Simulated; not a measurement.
# AlBiS3 (model structure): convergence and level of theory in optics, part 2 of 2

Settings are changed, step by step, from a base run on AlBiS3 (model structure). The cell was made here by substitution or stacking, whether or not such a phase is known. It was built so: All Fe replaced by Al and O replaced by S in the R-3m structure of FeBiO3.

DFT, PBE, plane-wave PAW, default files, scalar-relativistic, independent-particle optical response without local fields.

So far. Step 4 (Denser mesh, 10×10×10): The conductivity's main peak above 1 eV stays at 6.87 eV, the Drude plasma energy along the first axis stays at 3.91 eV and the centre of weight of the strongest loss peak stays at 18.9 eV, at 3.2 times the base run's time.

## 6. Bands for a narrow window

Transitions reach only as high as the empty bands summed, and the bands left out also lower the static response.

input.yaml reads:

```yaml
crystal:
  lattice:
    - [3.3004691833, 1.9055267714, 2.6948617612]
    - [-3.3004691833, 1.9055267714, 2.6948617612]
    - [0.0, -3.8110535429, 2.6948617612]
  atoms:
    - { symbol: Bi, position: [0.0, 0.0, 0.0] }
    - { symbol: S, position: [0.5, 0.5, 0.0] }
    - { symbol: S, position: [0.5, 0.0, 0.5] }
    - { symbol: S, position: [0.0, 0.5, 0.5] }
    - { symbol: Al, position: [0.5, 0.5, 0.5] }
kpoints:
  mp_grid: { grid: [6, 6, 6] }
scf:
  occupations: { method: fermi_dirac, width: 0.1 }
hamiltonian:
  xc: pbe
  pseudopotentials: { kind: paw }
output:
  optics:
    e_range: [0, 30]
    de: 0.05
    sigma: 0.2
    drude_damping: 0.1
    nscf_kmesh: { grid: [7, 7, 7] }
    bands: { spectra_wanted_up_to: 5 }
```

Command:

```bash
dft run input.yaml --threads 2 --pin off --max-ram 5120MiB --backend cpu --events-out ev --progress --plain --runs-dir out
```

Numbers of over 12 decimals in the logs are rounded to 6 here.

Log:

```text
[...]
Crystal: 5 atoms, lattice volume = 101.690 Å³
Basis set: ecut = 420 eV, 1935 PW (Γ)
Bands: 23, of which v1, the nominal top of the filled ones, is band 18 counted from 1 (17 counted from 0)
[...]
k-points: 32 of 216
[...]
SCF 1 converged in 10 iterations: F = -15641.686497 eV  dr2 = 6.90e-13
[...]
SCF converged after 10 iterations
Free energy (F): -15641.686497 eV
[...]
Fermi energy:    8.410412 eV
[...]
(head of the table of spectra)
# intraband_term = drude
# n_periodic_directions = 3
[...]
# eps1_interband_at_0_completed(xx yy zz) = 42.753562 42.753562 42.754629
# k_sum = mesh_cells
# eps2_relative_error = 0.0027
# drude_weight_relative_error = 0.0139
# eps1_interband_at_0_relative_error = 0.0074
# f_sum_interband_n_eff(xx yy zz) = 21.604353 21.604353 21.605034
# f_sum_interband_n_eff_momentum_only(xx yy zz) = 24.036518 24.036518 24.039362
# fermi_ev = 8.436554
# fermi_mp_grid = 7 7 7
# fermi_mp_shift = 0 0 0
# occupation_method = fermi_dirac
# smearing_width_ev = 1e-1
# drude_damping_ev = 1e-1
[...]
# drude_plasma_energy_ev(xx yy zz) = 3.912554 3.912554 3.912399
# f_sum_intraband_n_eff(xx yy zz) = 1.128975 1.128975 1.128886
# f_sum_n_eff(xx yy zz) = 22.733328 22.733328 22.733921 of n_electrons = 36.000000
```

The job ended after 46 s (2 threads of Arm Neoverse V1, shared host; peak memory 0.9 GiB; 90 s of CPU time).

Numbers from this step:

- main peak of the optical conductivity above 1 eV, first axis: 6.871 eV
- Drude plasma energy, first axis: 3.913 eV
- bands summed: 35
- spectra valid up to: 10.67 eV
- program's estimate of the k-sum error in Im epsilon: 0.27 %
- electrons in the f-sum: 22.73

The runs together. The Im ε by photon energy; read off at these points:

```
photon energy (eV)  base run  bands for a narrow window
               1.0      12.7                       12.7
               2.0      17.7                       17.7
               2.8      18.1                       18.1
               3.0      17.7                       17.7
               4.0      8.95                       8.96
               5.0      4.47                       4.47
               6.0      4.85                       4.85
               6.8      9.55                       9.55
               7.0      9.07                       9.07
               8.0      6.15                       6.14
               9.0      3.68                       3.67
              10.0      2.10                       2.10
              11.0      2.39                          -
              12.0      1.93                          -
              13.0      1.88                          -
              14.0     0.915                          -
              15.0     0.749                          -
              16.0     0.487                          -
              17.0     0.365                          -
              18.0     0.269                          -
              19.0     0.229                          -
              20.0     0.181                          -
              21.0     0.138                          -
              22.0     0.106                          -
              23.0     0.107                          -
              24.0     0.279                          -
              25.0     0.231                          -
              26.0     0.503                          -
              27.0    0.0537                          -
              28.0    0.0514                          -
              29.0    0.0428                          -
              30.0    0.0494                          -
```

The conductivity's main peak above 1 eV stays at 6.87 eV and the Drude plasma energy along the first axis stays at 3.91 eV, in 44 % of the base run's time.

## 7. Line width, 0.3 eV

input.yaml: that of step 6 with these lines changed.

```diff
@@ -22,5 +22,5 @@
     de: 0.05
-    sigma: 0.2
+    sigma: 0.3
     drude_damping: 0.1
     nscf_kmesh: { grid: [7, 7, 7] }
-    bands: { spectra_wanted_up_to: 5 }
+    bands: auto
```

Log:

```text
[...]
Crystal: 5 atoms, lattice volume = 101.690 Å³
Basis set: ecut = 420 eV, 1935 PW (Γ)
Bands: 23, of which v1, the nominal top of the filled ones, is band 18 counted from 1 (17 counted from 0)
[...]
k-points: 32 of 216
[...]
SCF 1 converged in 10 iterations: F = -15641.686497 eV  dr2 = 6.90e-13
[...]
SCF converged after 10 iterations
Free energy (F): -15641.686497 eV
[...]
Fermi energy:    8.410412 eV
[...]
(head of the table of spectra)
# intraband_term = drude
# n_periodic_directions = 3
[...]
# eps1_interband_at_0_completed(xx yy zz) = 33.966895 33.966895 33.967000
# k_sum = mesh_cells
# eps2_relative_error = 0.0015
# drude_weight_relative_error = 0.0111
# eps1_interband_at_0_relative_error = 0.0064
# f_sum_interband_n_eff(xx yy zz) = 33.283926 33.283926 33.284015
# f_sum_interband_n_eff_momentum_only(xx yy zz) = 30.060317 30.060317 30.060424
# fermi_ev = 8.436444
# fermi_mp_grid = 7 7 7
# fermi_mp_shift = 0 0 0
# occupation_method = fermi_dirac
# smearing_width_ev = 1e-1
# drude_damping_ev = 1e-1
[...]
# drude_plasma_energy_ev(xx yy zz) = 3.912310 3.912310 3.912153
# f_sum_intraband_n_eff(xx yy zz) = 1.128835 1.128835 1.128744
# f_sum_n_eff(xx yy zz) = 34.412760 34.412760 34.412759 of n_electrons = 36.000000
```

It took 1.7 min on 2 threads; peak memory 1.1 GiB; 3.3 min of CPU time.

Read-outs, printed or worked out from the files:

| Item | Value |
| --- | --- |
| main peak of the optical conductivity above 1 eV, first axis | 6.815 eV |
| centre of weight of the strongest loss peak in the window | 18.95 eV |
| Drude plasma energy, first axis | 3.912 eV |
| bands summed | 91 |
| spectra valid up to | 35.06 eV |
| program's estimate of the k-sum error in Im epsilon | 0.15 % |
| electrons in the f-sum | 34.41 |

The Im ε has structure finer than the step of the table below, so its rows give means over 1 eV, whole bins alone (the curve runs from 0.3 to 30 eV). Peaks (eV: height): base run 1.9: 17.8, 2.9: 18.4, 6.8: 9.55; line width, 0.3 eV 2.9: 17.5, 6.8: 9.40.

The runs together. Im ε against photon energy; means over each step:

```
photon energy (eV)  base run  line width, 0.3 eV
                 1      12.9                13.1
                 2      15.8                15.8
                 3      15.7                15.5
                 4      8.82                8.87
                 5      4.47                4.50
                 6      5.27                5.32
                 7      8.42                8.35
                 8      5.74                5.72
                 9      3.53                3.56
                10      2.22                2.25
                11      2.28                2.27
                12      1.97                1.98
                13      1.67                1.66
                14     0.938               0.948
                15     0.743               0.740
                16     0.493               0.496
                17     0.362               0.363
                18     0.268               0.269
                19     0.231               0.230
                20     0.182               0.183
                21     0.143               0.144
                22     0.111               0.111
                23     0.106               0.107
                24     0.227               0.223
                25     0.242               0.251
                26     0.412               0.399
                27    0.0768              0.0842
                28    0.0487              0.0485
                29    0.0431              0.0432
```

The conductivity's main peak above 1 eV goes from 6.87 to 6.82 eV, the Drude plasma energy along the first axis stays at 3.91 eV and the centre of weight of the strongest loss peak stays at 18.9 eV, at about the same cost.

## 8. Spin-orbit coupling

Does spin-orbit coupling matter here? It needs spinor wave functions, so it costs several times more.

This step: DFT, PBE, plane-wave PAW, default files, with spin-orbit coupling, independent-particle optical response without local fields.

input.yaml: that of step 7 with these lines changed.

```diff
@@ -17,10 +17,13 @@
   xc: pbe
-  pseudopotentials: { kind: paw }
+  pseudopotentials: { kind: paw_fr }
+magnetization:
+  noncollinear: true
+  spin_orbit: true
 output:
   optics:
-    e_range: [0, 30]
+    e_range: [0, 15]
     de: 0.05
-    sigma: 0.3
+    sigma: 0.2
     drude_damping: 0.1
     nscf_kmesh: { grid: [7, 7, 7] }
-    bands: auto
+    bands: { spectra_wanted_up_to: 15 }
```

Log:

```text
[...]
Crystal: 5 atoms, lattice volume = 101.690 Å³
Basis set: ecut = 420 eV, 1935 PW (Γ)
Bands: 46, of which v1, the nominal top of the filled ones, is band 36 counted from 1 (35 counted from 0)
[...]
k-points: 32 of 216
[...]
SCF 1 converged in 11 iterations: F = -15683.458621 eV  dr2 = 2.66e-12
[...]
SCF converged after 11 iterations
Magnetization: |M| = 0.0000 μB,  M = (+0.0000, +0.0000, +0.0000) μB
[...]
Free energy (F): -15683.458621 eV
[...]
Fermi energy:    8.195750 eV
[...]
(head of the table of spectra)
# intraband_term = drude
# n_periodic_directions = 3
[...]
# eps1_interband_at_0_completed(xx yy zz) = 76.616536 76.616536 76.606526
# k_sum = mesh_cells
# eps2_relative_error = 0.0014
# drude_weight_relative_error = 0.0077
# eps1_interband_at_0_relative_error = 0.0065
# f_sum_interband_n_eff(xx yy zz) = 28.224533 28.224533 28.224630
# f_sum_interband_n_eff_momentum_only(xx yy zz) = 28.704969 28.704969 28.705113
# fermi_ev = 8.205972
# fermi_mp_grid = 7 7 7
# fermi_mp_shift = 0 0 0
# occupation_method = fermi_dirac
# smearing_width_ev = 1e-1
# drude_damping_ev = 1e-1
[...]
# drude_plasma_energy_ev(xx yy zz) = 3.600531 3.600531 3.600355
# f_sum_intraband_n_eff(xx yy zz) = 0.956086 0.956086 0.955992
# f_sum_n_eff(xx yy zz) = 29.180619 29.180619 29.180622 of n_electrons = 36.000000
```

Elapsed: 17 min, on 2 threads; peak memory 2.8 GiB; 28 min of CPU time.

This step gave:

* main peak of the optical conductivity above 1 eV, first axis: 6.911 eV
* Drude plasma energy, first axis: 3.601 eV
* bands summed: 122
* spectra valid up to: 23.49 eV
* program's estimate of the k-sum error in Im epsilon: 0.14 %
* electrons in the f-sum: 29.18

The runs together. Im ε against photon energy; read off at these points:

```csv
photon energy (eV),base run,spin-orbit coupling
1.0,12.7,16.8
1.6,14.1,19.6
2.0,17.7,13.1
2.8,18.1,10.9
3.0,17.7,9.66
4.0,8.95,10.4
5.0,4.47,5.35
6.0,4.85,4.82
6.7,9.52,9.12
6.8,9.55,9.08
7.0,9.07,8.80
8.0,6.15,5.75
9.0,3.68,3.59
10.0,2.10,2.34
11.0,2.39,2.13
12.0,1.93,2.07
13.0,1.88,1.80
14.0,0.915,0.958
15.0,0.749,0.768
16.0,0.487,-
17.0,0.365,-
18.0,0.269,-
19.0,0.229,-
20.0,0.181,-
21.0,0.138,-
22.0,0.106,-
23.0,0.107,-
24.0,0.279,-
25.0,0.231,-
26.0,0.503,-
27.0,0.0537,-
28.0,0.0514,-
29.0,0.0428,-
30.0,0.0494,-
```

The conductivity's main peak above 1 eV goes from 6.87 to 6.91 eV and the Drude plasma energy along the first axis goes from 3.91 to 3.60 eV, at 9.8 times the base run's time.

## 9. Cost and result

Times are for 2 threads of Arm Neoverse V1, shared host. The runs compared:

```
no.                            run  Drude plasma energy, first axis (eV)  main peak of the optical conductivity above 1 eV, first axis (eV)     time  memory (GiB)
  1                       spectrum                                 3.912                                                              6.871  1.7 min           1.2
  2          denser mesh, 10×10×10                                 3.911                                                              6.873  5.6 min           2.0
  3  line shape, Methfessel-Paxton                                 3.912                                                              6.898  1.9 min           1.2
  4      bands for a narrow window                                 3.913                                                              6.871     46 s           0.9
  5             line width, 0.3 eV                                 3.912                                                              6.815  1.7 min           1.1
  6            spin-orbit coupling                                 3.601                                                              6.911   17 min           2.8
```

## 10. Summary of results

```
main peak of the optical conductivity above 1 eV, first axis          : 6.87 eV
Drude plasma energy, first axis                                       : 3.91 eV
centre of weight of the strongest loss peak in the window, first axis : 18.9 eV
```

What this shows: The Drude plasma energy along the first axis moves most in “spin-orbit coupling” (-8 %). It changes by under 1 % in “denser mesh, 10×10×10”, “bands for a narrow window”, “line shape, Methfessel-Paxton” and “line width, 0.3 eV”. Along x the bare Drude plasma energy is 3.9 eV; Re ε first rises through zero at 0.84 eV, far lower, because interband transitions screen the carriers. Im ε is 11 there, so the loss peak at that energy is weak. Across the runs of step 9 the Drude plasma energy, first axis runs from 3.60 eV (spin-orbit coupling) to 3.91 eV (bands for a narrow window), while the wall time spans a factor of 22. In the base run ε includes the program's bounded estimate of what the bands above those summed add. The carriers' damping of 0.1 eV is typed, not computed; at 0.8 eV the carriers give 26 % of Im ε along the first axis; the rest comes from the sum over bands, which at low energy also holds close bands and the noise of the mesh. Spin-orbit coupling is left out of the base run although heavy atoms are present. The Fermi-Dirac width of 0.1 eV acts as an electron temperature of 1200 K in the carriers' term.

[Logs are printed without paths, hosts, clocks, repeated set-up lines and the standing remarks that a program may print on its own settings, such as how far it seeks lower states.]

[Hosts, paths, dates, database ids (printed as entryN), source tags and the programs' standing remarks are cut or masked in the printed files.]
